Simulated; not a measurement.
Entries from a set of simulations; values are calculated unless marked as measured.

### H (I4/mmm, 2 atoms in the cell): the cell at rest

The structure is tetragonal, space group I4/mmm (No. 139). Conventional cell: a = 3.303 Å, b = 3.303 Å, c = 4.278 Å, α = 90.00°, β = 90.00°, γ = 90.00°. Nearest to H lie 1 H at 0.76 Å.

```yaml
method: DFT PBEsol+D4, scalar-relativistic, plane waves, PAW
program: unnamed code
settings_of_one_run: cutoff 420 eV, 8×8×8 k-mesh, fixed occupations
cost: 4 runs, 25 s in all on 4 threads of Arm Neoverse N1, shared host (the runs of this entry)
space_group_after_relaxation_within_0p01_a: I4/mmm
lattice_constant_a: 3.303 Å
lattice_constant_b: 3.303 Å
lattice_constant_c: 4.278 Å
volume_per_atom: 11.7 Å³
gap_on_the_k_mesh: 8.65 eV
```

The largest force component left is 0.48 meV/Å and the pressure is 0.000 GPa, within the tolerances set. The cell now holds 11.67 Å³/atom. The relaxation keeps the symmetry of its start, so it says nothing on stability against lower symmetry.

[Logs are printed without paths, hosts, clocks, repeated set-up lines and the standing remarks that a program may print on its own settings, such as how far it seeks lower states.]

[Hosts, paths, dates, database ids (printed as entryN), source tags and the programs' standing remarks are cut or masked in the printed files.]
